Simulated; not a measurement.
# Ag (Silver): pressure against volume, fitted and tested on a withheld row

System: Ag (Silver), 1 Ag in the cell, space group Fm-3m. From the study “Ag (Silver, Fm-3m): a volume series of phonon spectra”.

Method: DFT PBEsol, scalar-relativistic, plane waves, PAW; PAW set soft_1. Settings shared by all rows: cutoff 420 eV, 20×20×20 k-mesh, Methfessel-Paxton occupations, smearing width 0.2 eV, search for lower states off, PAW set soft 1.

Each row is one run; the cell is scaled evenly and the fractional positions agree within 0.0002.

Computed values, one withheld (times on 8 threads of Arm Neoverse V1, shared host):

| volume (Å³/atom) | pressure (GPa) | time |
| --- | --- | --- |
| 16.166 | 3.963 | 0.74 s |
| 16.416 | ? | 0.75 s |
| 16.916 | -1.708 | 0.76 s |
| 17.166 | -3.252 | 0.74 s |
| 17.5 | -5.082 | 0.75 s |

**Question.** Fit the rows given and predict the pressure at volume = 16.416 Å³/atom.

**Law.** The bulk modulus is B = −dP/d ln V, and it changes with volume, so the pressure is fitted as a parabola in u = ln(V/16.916). In symbols, P = c0 + c1 u + c2 u², with pressure in GPa.

**Fit.** Least squares on 4 rows gives c0 = -1.70539, c1 = -110.382 and c2 = 322.054.

| volume (Å³/atom) | u | computed | fit | computed − fit |
| --- | --- | --- | --- | --- |
| 16.166 | -0.04535 | 3.963 | 3.9627 | 0.0003 |
| 16.916 | 0 | -1.708 | -1.7054 | -0.0026 |
| 17.166 | 0.014671 | -3.252 | -3.2555 | 0.0035 |
| 17.5 | 0.033941 | -5.082 | -5.0809 | -0.0011 |

At V = 16.916, where u = 0, the slope gives B = −dP/d ln V = 110 GPa. The fit crosses zero pressure at u = -0.0148, V = 16.67 Å³/atom.

**Prediction.** At volume = 16.416 Å³/atom, u = -0.030003, so the law predicts 1.8964 GPa. The computed value is 1.883 GPa, 0.0134 below the prediction (0.7 % of it). The row lies between fitted rows, so this is an interpolation.

[Hosts, paths, dates, database ids (printed as entryN), source tags and the programs' standing remarks are cut or masked in the printed files.]

[A step with changed settings may run another functional than the one named; its input shows which.]
